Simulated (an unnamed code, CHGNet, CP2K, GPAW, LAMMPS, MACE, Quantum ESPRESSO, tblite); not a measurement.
# Running liquid Na(Cl,I) at 1300 K (64 atoms) with GPAW

Wanted: GPAW inputs and outputs for liquid Na(Cl,I) at 1300 K (64 atoms), checked against a plane-wave reference.

Method: the method is named at each step, in GPAW 26.7.0.

**1. Starting point**

The cell holds 64 atoms: 32 Na, 17 Cl and 15 I. Cell: a = 13.814 Å, b = 13.814 Å, c = 13.814 Å, α = 90.0°, β = 90.0°, γ = 90.0°. 64 atoms (32 Na, 17 Cl, 15 I) placed at random at 2.04 g/cm³, melted at 1800 K for 10 ps at fixed volume with the Lennard-Jones and Coulomb ion parameters for SPC/E (Joung and Cheatham, J. Phys. Chem. B 112, 9020 (2008)), full charges. Snapshot at the end of a hold of 20 ps at 1300 K and fixed volume.

The yardstick, on the same geometry:

| Property | Result |
| --- | --- |
| method | Kohn-Sham DFT, PBE, SSSP efficiency 1.3.0 pseudopotentials, plane waves (Quantum ESPRESSO 7.5); sssp-pbe-1.3.0-efficiency, cutoffs 45/360 Ry, Γ point |
| r.m.s. force component | 0.246 eV/Å |
| longest force | 0.756 eV/Å |
| pressure | -0.909 GPa |
| gap (highest filled to lowest empty level) | 1.978 eV |
| time | 3.4 min on 4 MPI ranks of Arm Neoverse V1, shared host |
| CPU time | 13 min |

**2. PBE, LCAO dzp, h 0.2 Å**

Method: Kohn-Sham DFT, PBE, PAW, atomic orbitals (dzp).

run.py reads:

```python
import numpy as np
from ase.io import read
from gpaw import GPAW, FermiDirac

atoms = read("structure.xyz")
atoms.calc = GPAW(
    mode="lcao",
    basis="dzp",
    h=0.2,
    xc="PBE",
    kpts={"size": (1, 1, 1), "gamma": True},
    occupations=FermiDirac(0.05),
    maxiter=200,
    symmetry={"point_group": False},
    txt="gpaw.txt",
)
energy = atoms.get_potential_energy(force_consistent=True)
forces = atoms.get_forces()
print(f"energy {energy:.6f} eV")
print("forces (eV/A)")
for i, (a, f) in enumerate(zip(atoms, forces)):
    print(f"{i:4d} {a.symbol:2s} {f[0]:10.5f} {f[1]:10.5f} {f[2]:10.5f}")
print(f"Fermi level {atoms.calc.get_fermi_level():.4f} eV")
for k in range(len(atoms.calc.get_ibz_k_points())):
    for s in range(atoms.calc.get_number_of_spins()):
        e = atoms.calc.get_eigenvalues(kpt=k, spin=s)
        n = np.searchsorted(e, atoms.calc.get_fermi_level())
        print(f"k {k} spin {s} levels about the Fermi level:", np.round(e[max(n - 6, 0):n], 4).tolist(), "|", np.round(e[n:n + 6], 4).tolist())
```

structure.xyz reads:

```xyz
64
Lattice="13.81440 0.00000 0.00000 0.00000 13.81440 0.00000 0.00000 0.00000 13.81440" Properties=species:S:1:pos:R:3 pbc="T T T"
Na 4.13479 2.76026 9.10604
Na 7.12257 10.22183 7.22383
Na 4.02966 4.43774 5.20886
Na 12.96247 9.56233 13.71798
Na 5.30128 10.22003 10.98383
Na 12.00886 8.82602 3.52806
Na 8.45828 3.41133 11.31952
Na 6.61972 3.25219 0.50644
Na 13.13349 13.52361 11.01353
Na 12.62747 5.08052 6.47122
Na 13.57251 3.19734 11.24865
Na 3.08779 9.01721 6.45575
Na 12.36983 0.29715 5.03866
Na 4.41729 13.76342 5.12017
Na 2.57114 7.23875 11.40434
Na 5.23883 6.19811 8.37318
Na 8.98212 6.73659 7.57347
Na 8.96928 5.64083 2.51118
Na 7.46489 2.35978 4.33579
Na 9.04180 11.62509 3.58719
Na 7.27314 7.69324 12.88953
Na 11.34632 6.00512 12.37798
Na 9.47626 11.20693 9.68307
Na 0.81754 1.60744 1.73329
Na 7.87587 1.31389 7.87504
Na 7.17990 8.29693 3.73113
Na 5.13426 10.52422 1.50093
Na 2.96056 6.72430 1.55440
Na 1.36030 11.02237 4.68115
Na 12.24384 8.78402 8.96858
Na 10.72509 0.13939 13.24414
Na 2.62999 12.76202 8.93446
Cl 3.28368 11.83272 6.53103
Cl 1.18804 0.01464 3.99319
Cl 9.66953 7.88250 3.80808
Cl 11.37878 11.65880 11.80150
Cl 6.53048 7.51945 6.34095
Cl 6.53145 11.30294 4.10633
Cl 5.66390 2.15505 6.93828
Cl 8.77242 0.12916 5.48597
Cl 8.78665 5.41193 13.29222
Cl 13.69311 8.40178 11.21854
Cl 6.01161 4.63777 10.40072
Cl 4.09058 8.05614 13.40052
Cl 7.92062 9.01390 10.45557
Cl 9.91832 9.59079 7.53037
Cl 2.94012 8.29113 3.79371
Cl 4.00479 8.85614 9.02191
Cl 12.76409 1.88456 13.78194
I 2.30659 4.90618 7.63107
I 11.55616 12.04326 2.18419
I 9.68873 4.34421 5.34313
I 13.36778 6.79986 1.17298
I 11.40710 5.63655 9.46204
I 7.93762 10.13797 0.36705
I 13.47843 8.38313 5.89336
[... 4 atom lines left out ...]
I 8.79535 1.70442 1.48367
I 0.92253 1.36928 9.17483
I 6.28265 13.02311 9.83143
I 2.45938 3.91970 12.69253
```

On the command line:

```sh
$ OMP_NUM_THREADS=1 python run.py > output.txt
```

Output:

```text
energy -174.861108 eV
forces (eV/A)
   0 Na   -0.03416    0.11280    0.32262
   1 Na   -0.05304   -0.19960   -0.05263
   2 Na    0.19674   -0.23599   -0.34280
   3 Na    0.11011    0.43061   -0.58148
   4 Na    0.20131   -0.09866    0.05567
   5 Na   -0.14636    0.04616   -0.60238
   6 Na   -0.02896    0.30952   -0.05484
   7 Na   -0.62252    0.28159    0.09237
   8 Na    0.23383   -0.40232    0.54974
   9 Na    0.03310    0.23942    0.14223
  10 Na    0.09754   -0.01779    0.42057
  11 Na    0.21333   -0.27142    0.07509
  12 Na   -0.06316   -0.17339   -0.39671
  13 Na    0.13015   -0.16626    0.16968
  14 Na   -0.31244    0.00223   -0.08187
  15 Na   -0.10825    0.42550    0.18980
  16 Na   -0.00624    0.37796   -0.18362
  17 Na    0.20995   -0.13329   -0.17369
  18 Na   -0.01427   -0.37883   -0.03800
  19 Na   -0.26710    0.24311   -0.00470
  20 Na   -0.20124   -0.36952   -0.36840
  21 Na    0.11566    0.32215    0.48587
  22 Na   -0.09169   -0.09045    0.56688
  23 Na    0.39095   -0.30084   -0.22055
[...]
56 I     0.15786    0.45496   -0.12984
  57 I     0.02991   -0.17566   -0.26791
  58 I     0.36365   -0.01604    0.19624
  59 I    -0.46664    0.39829   -0.38290
  60 I     0.14630   -0.00018    0.01970
  61 I     0.14336   -0.06842   -0.51747
  62 I     0.03520   -0.08132   -0.23411
  63 I    -0.03352    0.30186   -0.10121
Fermi level 0.5640 eV
k 0 spin 0 levels about the Fermi level: [-1.0059, -0.8313, -0.7318, -0.7193, -0.6003, -0.3768] | [1.504, 2.3242, 2.6195, 2.6941, 2.8653, 2.9252]
```

gpaw.txt:

```text
Input parameters:
  mode=LCAO(),
  basis={'default': 'dzp'},
  h=0.2,
  kpts=MonkhorstPack(size=(1, 1, 1), gamma=True),
  maxiter=200,
  occupations=Occupations(name='fermi-dirac', width=0.05, fixmagmom=False),
  symmetry=Symmetry(point_group=False),
  xc=XC(name='PBE')
Unit cell  # Å
| periodic |         x |         y |         z |   lengths |    angles |
|----------|-----------|-----------|-----------|-----------|-----------|
|      yes | 13.814400 |  0.000000 |  0.000000 | 13.814400 | 90.000000 |
|      yes |  0.000000 | 13.814400 |  0.000000 | 13.814400 | 90.000000 |
|      yes |  0.000000 |  0.000000 | 13.814400 | 13.814400 | 90.000000 |
Number of symmetries: 1
Symmetry operations  # r_c * U_cc + t_c -> r_c
|   | kind |            matrix            |
|---|------|------------------------------|
| 0 |  E   |  1, 0, 0,  0, 1, 0,  0, 0, 1 |
BZ-sampling:
  Number of BZ points: 1
  Number of IBZ points: 1
  Monkhorst-Pack size: [1, 1, 1]
  Monkhorst-Pack shift: [0, 0, 0]
[... lines left out ...]
      Number of RI-basis functions 0
Reference energy: -3257941.610646  # eV
eigensolver:
density mixing:
  MSR1-Mixer
occupation numbers:
  Fermi-Dirac:
    width: 0.0500  # eV
FastPoissonSolver using
    Stencil: 6*3+1=19 point O(h^6) finite-difference Laplacian
xc functional:
  name: PBE with 2 nearest neighbor stencil
interpolation: tri-quintic # 5. degree polynomial
convergence criteria:
- Maximum [total energy] change in last 3 cyles: 0.0005 eV / valence electron
- Maximum integral of absolute [dens]ity change: 0.0001 electrons / valence electron
- Maximum integral of absolute [eigenst]ate change: 4e-08 eV^2 / valence electron
maximum number of iterations: 200
SCF iterations
|iter     |      energy | eigst |  dens |
|---------|-------------|-------|-------|
|iter:   1| -177.290929 |      c|       |
|iter:   2| -176.733267 |      c| -1.32 |
|iter:   3| -174.756819 |      c| -1.35 |
|iter:   4| -174.860452 |      c| -1.85 |
|iter:   5| -174.861075c|      c| -2.43 |
|iter:   6| -174.861099c|      c| -3.27 |
|iter:   7| -174.861106c|      c| -3.81 |
|iter:   8| -174.861108c|      c| -4.34c|
Converged in 8 steps
Energy contributions relative to reference atoms: (reference = -3257941.610646)
Energy contributions:
  Kinetic:         305.365484
  Coulomb:        -305.582710
  Zero:              2.663026
  External:          0.000000
  Xc:             -177.306908
  Entropy:          -0.000000
  Spinorbit:         0.000000
  ----------------------------
  Free energy:    -174.861108
  Extrapolated:   -174.861108
dipole moment: (131.153352, -80.994740, 71.367165)  # |e|*Ang
Fermi level: 0.564
Eigenvalues  # (at kpt = [0.000, 0.000, 0.000])
| band index |      eig [eV] | occ [0-2] |
|------------|---------------|-----------|
|          0 |       -25.532 |     2.000 |
|        ... |               |           |
|        216 |        -1.087 |     2.000 |
|        217 |        -1.010 |     2.000 |
[...]
|        231 |         3.166 |     0.000 |
|        ... |               |           |
|        272 |         5.629 |     0.000 |
Gap: 1.881 eV
Transition (v -> c):
  (s=0, k=0, n=223, [0.00, 0.00, 0.00]) -> (s=0, k=0, n=224, [0.00, 0.00, 0.00])
No difference between direct/indirect transitions
```

Banners, paths, timers and routine set-up lines are dropped from the logs unmarked, and long logs keep their key lines alone; longer cuts are marked.

Compared with the plane-wave run:

| Property | Result |
| --- | --- |
| r.m.s. force component | 0.2659 eV/Å |
| r.m.s. difference of force components | 26.67 meV/Å |
| longest difference of force vectors | 92.61 meV/Å |
| force difference over r.m.s. force | 10.84 % |
| slope of forces against the reference's | 1.078 |
| correlation of force components | 0.9976 |
| gap (highest filled to lowest empty level) | 1.881 eV |
| gap difference | -0.0976 eV |

Length of the force difference by element (eV/Å):

```csv
element,atoms,mean,most
Cl,17,0.043,0.081
I,15,0.037,0.064
Na,32,0.045,0.093
```

Levels nearest the highest filled one (eV from it): -0.63, -0.45, -0.35, -0.34, -0.22, 0.00, 1.88, 2.70, 3.00, 3.07, 3.24, 3.30.

The surroundings of I56, which bears the longest force, nearest first, numbered as they follow in the input and with coordinates relative to it.

```csv
atom,x,y,z,distance (Å),Fx,Fy,Fz (eV/Å)
I56,0.00,0.00,0.00,0.00,0.42,0.10,0.69
Na6,-1.47,0.44,-2.37,2.82,-0.15,0.05,-0.60
Na30,-1.23,0.40,3.08,3.34,0.01,-0.11,0.05
Na29,1.70,2.64,-1.21,3.36,0.11,0.19,-0.29
Na10,-0.85,-3.30,0.58,3.46,0.03,0.24,0.14
Na12,3.42,0.63,0.56,3.53,0.21,-0.27,0.08
Cl47,3.28,-0.09,-2.10,3.89,0.08,0.44,0.10
Cl46,-3.56,1.21,1.64,4.10,-0.01,0.16,0.11
Cl35,-3.81,-0.50,-2.09,4.37,-0.04,0.00,-0.14
```

Atoms are counted from 1 here, from 0 in the log.

Forces lie 11 % from the reference's.

**3. PBE, grid h 0.18 Å**

Method: Kohn-Sham DFT, PBE, PAW, finite differences on a real-space grid.

run.py, as its differences from that of step 2:

```diff
@@ -3,2 +3,3 @@
 from gpaw import GPAW, FermiDirac
+from ase.parallel import parprint as print
 
@@ -6,5 +7,4 @@
 atoms.calc = GPAW(
-    mode="lcao",
-    basis="dzp",
-    h=0.2,
+    mode="fd",
+    h=0.18,
     xc="PBE",
@@ -14,2 +14,3 @@
     symmetry={"point_group": False},
+    nbands=390,
     txt="gpaw.txt",
```

structure.xyz is that of step 2.

Output:

```text
energy -181.445993 eV
forces (eV/A)
   0 Na   -0.01279    0.12173    0.28334
   1 Na   -0.01799   -0.19202   -0.03927
   2 Na    0.18432   -0.23233   -0.28938
   3 Na    0.11031    0.35545   -0.52828
   4 Na    0.19516   -0.09449    0.04458
   5 Na   -0.12077    0.04363   -0.56765
[...]
61 I     0.14945   -0.08168   -0.45445
  62 I     0.02759   -0.08698   -0.21266
  63 I    -0.04246    0.28977   -0.12773
Fermi level 0.5170 eV
k 0 spin 0 levels about the Fermi level: [-1.0702, -0.9137, -0.8129, -0.7808, -0.6686, -0.4763] | [1.5095, 2.3014, 2.591, 2.6807, 2.8396, 2.8941]
```

gpaw.txt:

```text
Input parameters:
  mode=FD(),
  h=0.18,
  kpts=MonkhorstPack(size=(1, 1, 1), gamma=True),
  maxiter=200,
  nbands=390,
  occupations=Occupations(name='fermi-dirac', width=0.05, fixmagmom=False),
[... lines left out ...]
  Converge bands: occupied
[... lines left out ...]
  Fermi-Dirac:
[... lines left out ...]
convergence criteria:
- Maximum [total energy] change in last 3 cyles: 0.0005 eV / valence electron
[... lines left out ...]
Converged in 13 steps
[... lines left out ...]
  Free energy:    -181.445993
[... lines left out ...]
Fermi level: 0.517
[... lines left out ...]
|        ... |               |           |
|        389 |         9.820 |     0.000 |
Gap: 1.986 eV
Transition (v -> c):
  (s=0, k=0, n=223, [0.00, 0.00, 0.00]) -> (s=0, k=0, n=224, [0.00, 0.00, 0.00])
No difference between direct/indirect transitions
```

Numbers from this run, and their distance from the reference:

```yaml
r_m_s_force_component: 0.2434 eV/Å
r_m_s_difference_of_force_components: 12.22 meV/Å
longest_difference_of_force_vectors: 57.71 meV/Å
force_difference_over_r_m_s_force: 4.97 %
slope_of_forces_against_the_reference_s: 0.9883
correlation_of_force_components: 0.9988
spacing_of_highest_filled_and_lowest_empty_level: 1.986 eV
gap_difference: 0.0074 eV
```

Against the first run (11 %), the force difference from the reference is 5.0 % (13 SCF steps against 8).

**4. RPBE, LCAO dzp, h 0.2 Å**

Method: Kohn-Sham DFT, RPBE, PAW, atomic orbitals (dzp).

run.py, as its differences from that of step 3:

```diff
@@ -3,3 +3,2 @@
 from gpaw import GPAW, FermiDirac
-from ase.parallel import parprint as print
 
@@ -7,5 +6,6 @@
 atoms.calc = GPAW(
-    mode="fd",
-    h=0.18,
-    xc="PBE",
+    mode="lcao",
+    basis="dzp",
+    h=0.2,
+    xc="RPBE",
     kpts={"size": (1, 1, 1), "gamma": True},
@@ -14,3 +14,2 @@
     symmetry={"point_group": False},
-    nbands=390,
     txt="gpaw.txt",
```

structure.xyz is that of step 3.

Output:

```text
energy -166.862605 eV
forces (eV/A)
   0 Na   -0.05435    0.08571    0.36477
   1 Na   -0.07366   -0.16168   -0.04640
   2 Na    0.19563   -0.23542   -0.37278
   3 Na    0.10532    0.46788   -0.56540
   4 Na    0.18820   -0.07576    0.10361
   5 Na   -0.11863    0.08000   -0.64260
[...]
61 I     0.14200   -0.08394   -0.60799
  62 I     0.02831   -0.05678   -0.19086
  63 I     0.00581    0.29289   -0.08705
Fermi level 0.7369 eV
k 0 spin 0 levels about the Fermi level: [-0.8728, -0.693, -0.6047, -0.5811, -0.4707, -0.2481] | [1.7217, 2.4807, 2.7929, 2.9109, 3.1356, 3.1492]
```

gpaw.txt:

```text
Input parameters:
  mode=LCAO(),
  basis={'default': 'dzp'},
  h=0.2,
  kpts=MonkhorstPack(size=(1, 1, 1), gamma=True),
  maxiter=200,
  occupations=Occupations(name='fermi-dirac', width=0.05, fixmagmom=False),
[... lines left out ...]
  Fermi-Dirac:
[... lines left out ...]
convergence criteria:
- Maximum [total energy] change in last 3 cyles: 0.0005 eV / valence electron
[... lines left out ...]
Converged in 8 steps
[... lines left out ...]
  Free energy:    -166.862605
[... lines left out ...]
Fermi level: 0.737
[... lines left out ...]
|        ... |               |           |
|        272 |         5.915 |     0.000 |
Gap: 1.970 eV
Transition (v -> c):
  (s=0, k=0, n=223, [0.00, 0.00, 0.00]) -> (s=0, k=0, n=224, [0.00, 0.00, 0.00])
No difference between direct/indirect transitions
```

Numbers from this run, and their distance from the reference:

* r.m.s. force component: 0.2798 eV/Å
* r.m.s. difference of force components: 48.03 meV/Å
* longest difference of force vectors: 147.8 meV/Å
* force difference over r.m.s. force: 19.52 %
* slope of forces against the reference's: 1.128
* correlation of force components: 0.9916
* gap (highest filled to lowest empty level): 1.97 eV
* gap difference: -0.0086 eV

Against the first run (11 %), the force difference from the reference is 20 %; the model has changed, so this is no error of the program alone.

(Continued in part 2 of 2.)

[Also dropped from logs without a mark: logging warnings of Python, and SIESTA's first energy breakdown and zero terms.]

[Logs are printed without paths, hosts, clocks, repeated set-up lines and the standing remarks that a program may print on its own settings, such as how far it seeks lower states.]

[Hosts, paths, dates, database ids (printed as entryN), source tags and the programs' standing remarks are cut or masked in the printed files.]
